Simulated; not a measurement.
# Se_N (−1) in a 126-atom cell of Si3N4 (P6_3/m), part 2 of 2

Wanted: the geometry of Se_N at charge −1 in Si3N4 (P6_3/m), and the states that it brings. We take a cell of 126 host atoms with 1 N taken out and 1 Se put in.

Plane-wave PAW DFT, PBEsol; relaxation and single points of a defect supercell at fixed charge in a uniform background.

So far. Step 2 (Geometry, PBEsol): Among the atoms that came to bonding distance: Si59–Si17 2.18 Å (from 2.91).

### Step 3. Levels and charges at this geometry

Level of this step: plane-wave PAW DFT, PBEsol; single point of a charged defect supercell on the structure relaxed with PBEsol; PAW set soft_1.

The relaxed structure is kept and the sampling changed to a 2×2×2 shifted mesh. This run also reports how far each state near the gap is spread.

The sampling is now a 2×2×2 shifted mesh.

qm1.point/input.yaml

```yaml
crystal:
  checkpoint: "../qm1.relax.run"
  host: checkpoint
total_charge: -1
basis:
  ecutwfc: 420
  xc_grid: 2
hamiltonian:
  xc: pbesol
  pseudopotentials: { kind: paw, paw: { folder: soft_1 }, xc_functional: pbe }
kpoints:
  mp_grid: { grid: [2, 2, 2], shift: [0.5, 0.5, 0.5] }
scf:
  occupations: { method: fermi_dirac, width: 0.01 }
  max_iter: 80
output:
  forces: true
  eigenvalues: true
  charged_corrections:
    epsilon: [4.29, 4.29, 4.37]
    static_epsilon: [8.29, 8.29, 8.25]
    defect_position: [0.576408, 0.453208, 0.583333]
  eigenstates: { localisation: true }
  populations: true
  band_densities: [{ bands: [v1, v1] }, { bands: [c1, c1] }]
  write_density: true
  write_potential: true
  volumetric_format: npy
checkpoint:
  read: "../qm1.relax.run"
  write: "../qm1.point.run"
  compress: false
  write_wavefunctions: false
  write_every: 100000
```

On the command line:

```bash
$ dft run input.yaml --threads 4 --pin off --max-ram 15073MiB --backend cpu --events-out ev --progress --plain --runs-dir out
```

Numbers of over 12 decimals in the logs are rounded to 6 here.

Log:

```text
[...]
crystal.checkpoint: the structure is that of <dir>, a `relax` run, at its step 19: its result, under pbesol at a charge of -1 e; 126 atoms read, 0 with a starting moment; crystal.structure_sha256 for this input is
[...]
Crystal: 126 atoms, lattice volume = 1318.628 Å³
Basis set: ecut = 420 eV, 25805 PW (Γ), exchange–correlation on 180×180×120 points (8 copies of the dense FFT grid, shifted against one another)
Bands: 420, of which v1, the nominal top of the filled ones, is band 294 counted from 1 (293 counted from 0)
Symmetry: 1 space group operations
[...]
k-points: 4 of 8 (time reversal used)
[...]
SCF iter   4: F=-65991.828735 eV  HF=-65991.828735 eV  |F-HF|=2.50e-8  |Δ(HF+E_count)|=   2.10e-9  Δρ=1.60e-6  dr2=4.32e-8  ethr=1.70e-11  ⟨swp⟩=15.0  Hψ=12250  notcnv=0
SCF 1 converged in 4 iterations: F = -65991.828735 eV  dr2 = 4.32e-8
[...]
SCF converged after 4 iterations
Free energy (F): -65991.828735 eV
[...]
Internal energy: -65991.828735 eV  (E = F + TS)
E sigma→0 (E₀):  -65991.828735 eV
Fermi energy:    11.785989 eV
[...]
--- Forces (eV/Å), atoms counted from 1 ---
  atom   1  Si     0.00253328    -0.00055685     0.00400860
  atom   2  Si     0.00081886    -0.00419408    -0.00111475
  [... 38 atoms left out ...]
  atom  41  N     -0.00126363     0.00216553    -0.00102166
  [... 14 atoms left out ...]
  atom  56  Si    -0.00530373    -0.00358745     0.00047253
  [... 2 atoms left out ...]
  atom  59  Si     0.00289440     0.00705201    -0.01399719
  [... 2 atoms left out ...]
  atom  62  N      0.00619257    -0.00386482    -0.00251812
  [... 3 atoms left out ...]
  atom  66  N     -0.00182177     0.00657952     0.00148432
  [... 14 atoms left out ...]
  atom  81  N      0.00209798    -0.00209866    -0.00013839
  [... 1 atom left out ...]
  atom  83  Se     0.00179556    -0.00917729    -0.00108107
  [... 17 atoms left out ...]
  atom 101  Si    -0.00071056    -0.00674041     0.00245631
  [... 6 atoms left out ...]
  atom 108  N     -0.00162553     0.00007749     0.00118603
  [... 14 atoms left out ...]
  atom 123  N      0.00167406    -0.00183466     0.00226820
  [... 3 atoms left out ...]
  max |Σ_I F_I| component: 5.13e-5 eV/Å
[...]
F Makov-Payne    = n/a  (the rows are of the electrons' constant alone; dft place-levels tells what screens the charge)
[...]
--- Band table (eV) ---
[...]
[... further k-points left out ...]
--- Löwdin populations: 126 sites ---
  site symbol       q [e]
     0     Si      2.6473
     1     Si      2.6435
  [... 38 atoms left out ...]
    40      N      5.9267
  [... 14 atoms left out ...]
    55     Si      2.8193
  [... 2 atoms left out ...]
    58     Si      3.1253
  [... 2 atoms left out ...]
    61      N      5.9063
  [... 3 atoms left out ...]
    65      N      5.9015
  [... 14 atoms left out ...]
    80      N      5.9149
  [... 1 atom left out ...]
    82     Se     16.1045
  [... 17 atoms left out ...]
   100     Si      2.8256
  [... 6 atoms left out ...]
   107      N      5.8970
  [... 14 atoms left out ...]
   122      N      5.9107
  [... 3 atoms left out ...]
  spilling = 0.014135 (of n_electrons = 588.000000)
--- Band densities, each state counted as filled ---
  window                                       electrons  max residual (eV)  cut levels
  bands: [v1, v1]                               2.000000             2.8e-9           0
  bands: [c1, c1]                               2.000000             1.3e-4           0
```

Run time: 4 min. Hardware: 4 threads of Arm Neoverse V1, shared host; peak memory 9 GiB; 16 min of CPU time.

Reading the cycles: dr2 is the Hartree energy of the density residual (eV), the measure of convergence; HF is the Harris–Foulkes estimate of the energy, which meets the free energy F at convergence.

Under PBEsol at a 2×2×2 shifted mesh the largest force component on this structure is 0.01 eV/Å.

States next to the filling edge at the first k-point, on the run's own zero (eigenstates.tsv). The participation number counts the atoms that a state is spread over, of 126; bands count from 0.

```csv
spin,band,energy (eV),occupation,participation,largest share on,share
both,288,7.858,2.00,45.2,N41,0.05
both,289,7.895,2.00,42.3,Se83,0.06
both,290,8.040,2.00,32.6,N19,0.11
both,291,8.132,2.00,24.6,N81,0.12
both,292,8.257,2.00,12.1,Se83,0.18
both,293,10.836,2.00,8.1,Si59,0.26
both,294,12.732,0.00,97.2,Si44,0.02
both,295,12.766,0.00,94.6,Si56,0.03
both,296,12.883,0.00,96.3,Si3,0.03
both,297,12.911,0.00,65.9,Si52,0.04
both,298,13.044,0.00,98.6,Si88,0.02
```

Under PBEsol at the first k-point of a 2×2×2 shifted mesh, the highest filled state is spread over 8 of 126 atoms, and the lowest empty one, 1.90 eV above it, is spread over 97 of 126 atoms.

Löwdin populations of the atoms near the centre, and their excess over far atoms of the same element, which can also hold differences between inequivalent host sites (the log counts sites from 0):

```csv
atom,distance from the centre (Å),electrons,excess
Se83,0.57,16.105,-
Si101,2.01,2.826,0.178
Si56,2.19,2.819,0.172
Si59,2.38,3.125,0.478
N108,2.89,5.897,-0.013
N66,2.91,5.901,-0.009
N62,2.92,5.906,-0.004
N41,2.93,5.927,0.016
```

Smooth density of the highest filled band in the ab plane at fractional z = 0.583, through the centre, with atoms of Si and N and Se within 0.45 Å of it.

Values in units of 1e-3 Å⁻³, 13 rows by 16 columns, each cell a mean:
```
0.0 0.0 0.0 0.0 0.0 0.0 0.1 0.1 0.1 0.0 0.0 0.0 0.0 0.0 0.0 0.0
0.1 0.1 0.0 0.0 0.0 0.1 0.1 0.1 0.2 0.1 0.0 0.1 0.2 0.0 0.2 0.1
0.1 0.3 0.1 0.4 0.2 0.1 0.1 0.9 1.4 2.3 0.3 1.0 0.8 0.2 0.9 0.3
0.5 0.6 0.1 0.1 0.0 0.0 0.2 0.4 2.4 2.4 1.9 1.6 0.3 0.1 0.3 0.3
1.1 0.2 0.0 0.0 0.0 0.0 0.0 0.0 0.4 1.4 1.2 0.3 0.2 1.2 1.0 2.6
0.0 0.0 0.0 0.0 0.0 0.0 0.0 0.1 0.5 0.5 0.3 0.4 3.8 9.3 1.9 0.2
0.0 0.0 0.0 0.0 0.0 0.0 0.0 0.2 0.9 2.7 2.7 2.2 8.4 5.2 1.4 0.1
0.0 0.0 0.0 0.1 0.0 0.0 0.0 0.2 0.9 0.6 0.8 0.9 0.8 4.4 3.3 0.6
0.0 0.0 0.0 0.0 0.1 0.1 0.1 0.8 1.9 0.9 0.0 0.0 0.1 0.3 0.9 0.2
0.1 0.0 0.0 0.0 0.1 0.0 0.1 0.7 0.6 0.2 0.0 0.0 0.0 0.1 0.1 0.0
0.0 0.1 0.1 0.0 0.0 0.1 0.3 0.1 0.0 0.0 0.0 0.0 0.0 0.0 0.0 0.0
0.0 0.1 0.1 0.1 0.0 0.1 0.2 0.1 0.2 0.1 0.0 0.0 0.0 0.0 0.2 0.1
0.0 0.0 0.0 0.0 0.0 0.0 0.0 0.0 0.0 0.0 0.0 0.0 0.0 0.0 0.0 0.0
```
Columns run along a (13.2 Å), rows up along b (13.2 Å). Atoms in or near the plane, at fractional coordinates: Si at (0.02, 0.81), Si at (0.35, 0.47), Si at (0.69, 0.14), Si at (0.18, 0.21), Si at (0.53, 0.88), Si at (0.87, 0.55), Si at (0.12, 0.65), Si at (0.42, 0.28), Si at (0.79, 0.98), N at (0.01, 0.67), N at (0.32, 0.33), N at (0.67, 0.00), N at (0.21, 0.46), N at (0.55, 0.12) and more.

Smooth density of the lowest empty band in the ab plane at fractional z = 0.583, through the centre, with atoms of Si and N and Se within 0.45 Å of it.

Values in units of 1e-2 Å⁻³, 13 rows by 16 columns, each cell a mean:
```
0.1 0.1 0.3 0.6 0.2 0.2 0.4 0.1 0.0 0.1 0.2 0.1 0.1 0.1 0.0 0.0
0.3 0.1 0.2 0.2 0.1 0.4 0.3 0.1 0.1 0.1 0.1 0.2 0.2 0.1 0.1 0.1
0.1 0.0 0.0 0.1 0.3 0.0 0.0 0.1 0.1 0.1 0.1 0.4 0.6 0.2 0.3 0.2
0.1 0.1 0.1 0.1 0.1 0.0 0.0 0.1 0.4 0.1 0.0 0.3 0.2 0.1 0.0 0.1
0.1 0.1 0.2 0.1 0.0 0.0 0.0 0.1 0.4 0.4 0.0 0.0 0.0 0.0 0.0 0.0
0.1 0.1 0.1 0.0 0.0 0.1 0.1 0.1 0.3 0.1 0.1 0.1 0.0 0.0 0.0 0.0
0.2 0.6 0.3 0.4 0.1 0.3 0.1 0.0 0.1 0.1 0.1 0.1 0.1 0.1 0.1 0.0
0.3 0.5 0.1 0.1 0.2 0.2 0.1 0.0 0.1 0.1 0.0 0.1 0.1 0.1 0.1 0.1
0.1 0.1 0.1 0.1 0.2 0.2 0.1 0.1 0.1 0.0 0.0 0.0 0.0 0.0 0.1 0.0
0.3 0.2 0.2 0.1 0.1 0.3 0.3 0.2 0.0 0.0 0.0 0.1 0.0 0.1 0.1 0.1
0.2 0.2 0.3 0.2 0.1 0.6 1.1 0.6 0.1 0.1 0.3 0.2 0.0 0.1 0.1 0.1
0.1 0.2 0.2 0.5 0.2 0.5 1.0 0.5 0.2 0.1 0.2 0.1 0.1 0.0 0.2 0.1
0.1 0.1 0.1 0.3 0.2 0.2 0.3 0.1 0.0 0.0 0.1 0.1 0.1 0.2 0.1 0.0
```
Columns run along a (13.2 Å), rows up along b (13.2 Å). Atoms in or near the plane, at fractional coordinates: Si at (0.02, 0.81), Si at (0.35, 0.47), Si at (0.69, 0.14), Si at (0.18, 0.21), Si at (0.53, 0.88), Si at (0.87, 0.55), Si at (0.12, 0.65), Si at (0.42, 0.28), Si at (0.79, 0.98), N at (0.01, 0.67), N at (0.32, 0.33), N at (0.67, 0.00), N at (0.21, 0.46), N at (0.55, 0.12) and more.

Electrostatic potential energy in the ab plane at fractional z = 0.583, through the centre, with atoms of Si and N and Se within 0.45 Å of it. With pseudopotentials it is smooth inside the atoms' cores, unlike the true potential.

Ten even steps from '0' (-37 eV) to '9' (14 eV), each cell a mean:
```
9999999999999999999877621362452589999
9999999999999999986322577863246899999
8667899999998999852542689887789999999
3224799997678999732336899999999875576
5525899830069999865544799999988400252
2368998400499999996101799999987213752
4468755567999999995126999999999889876
0044332589999999998889999999999999872
2542633799999999999999999999999987751
8742357999999999999999999999998422367
9877889999998767899999999999973363489
9999999866874223799999877899862234799
9999986101524624899986665799876543589
9999883025622358999758986899998300499
9999998888864579888657768999997225899
9999999999610166446766899999999888999
9999999887301433325899999999999999999
9999975335666325347999999999999999999
8998734524887433689999999766789999999
9998413347898888899865774222689997668
9998645433799999987200543633799950038
9999884002899999985115632347899710379
9999984237999999998789875458865567999
9999998889999999999999840025332279999
```
Columns run along a (13.2 Å; values clipped at the 3rd and 97th percentile), rows up along b (13.2 Å). Atoms in or near the plane, at fractional coordinates: Si at (0.02, 0.81), Si at (0.35, 0.47), Si at (0.69, 0.14), Si at (0.18, 0.21), Si at (0.53, 0.88), Si at (0.87, 0.55), Si at (0.12, 0.65), Si at (0.42, 0.28), Si at (0.79, 0.98), N at (0.01, 0.67), N at (0.32, 0.33), N at (0.67, 0.00), N at (0.21, 0.46), N at (0.55, 0.12) and more.

From the caveats of place-levels on the PBEsol run of this state at a 2×2×2 shifted mesh, each cut to its opening words:

- charge −1: the far atoms show a dipole or second moment of the defect's charge, for which the correction takes or leaves out 0.086 eV: further moments aren't read, and [...]

### Step 4. What came out

```yaml
charge: −1
total_moment: none, the run has no spin polarisation
energy_gained_in_the_first_finished_relaxation_of_this_state_as_set_up: 18.81 eV, from the randomly displaced start
largest_displacement_from_the_ideal_sites: 0.65 Å
neighbours_of_se83: Si 2.19, Si 2.19, Si 2.38, N 2.71, N 2.83, N 2.85, N 2.89, N 2.90 Å
correction_by_place_levels_image_charge_and_alignment_pbesol: -0.07 eV
move_of_se83_off_its_site: 0.57 Å
highest_filled_state_at_the_first_k_point: spread over 8 of 126 atoms
lowest_empty_state_at_the_first_k_point: 1.90 eV above it, spread over 97 of 126 atoms
```

In words: At charge −1 the cell relaxes by 18.81 eV from its start (a figure that depends in part on that start) in its first finished relaxation; after the last one (PBEsol) atoms stand up to 0.65 Å from the ideal sites; at the first k-point the highest filled state is spread over 8 of 126 atoms and the lowest empty one lies 1.90 eV above it. place-levels (PBEsol) holds charge −1 at 0 μB, and puts (0/−1) at 3.24 eV (no change of the lowest state) above the valence top, with a gap of 4.19 eV. The energy fell by 18.809 eV from the randomly displaced start; against the sites as typed, Si59 ends farthest off, by 0.65 Å, once the mean shift is taken out. Against a neutral run at the same places, place-levels reads the difference in charge as narrow (1.27 Å where it is widest against the cell, wide from 1.51 Å); the carrier so read can be that of either run. Keep in mind: the images are only 8.7 Å apart; PBEsol makes the gap too small and tends to spread out bound carriers.

[Logs are printed without paths, hosts, clocks, repeated set-up lines and the standing remarks that a program may print on its own settings, such as how far it seeks lower states.]

[Hosts, paths, dates, database ids (printed as entryN), source tags and the programs' standing remarks are cut or masked in the printed files.]

[A defect's name tells the site on which it was built; relaxed atoms can leave that site.]

[For some hosts the program warned that the k-mesh of the response run may be too coarse for force constants and the static dielectric constant; such warnings are not shown here.]
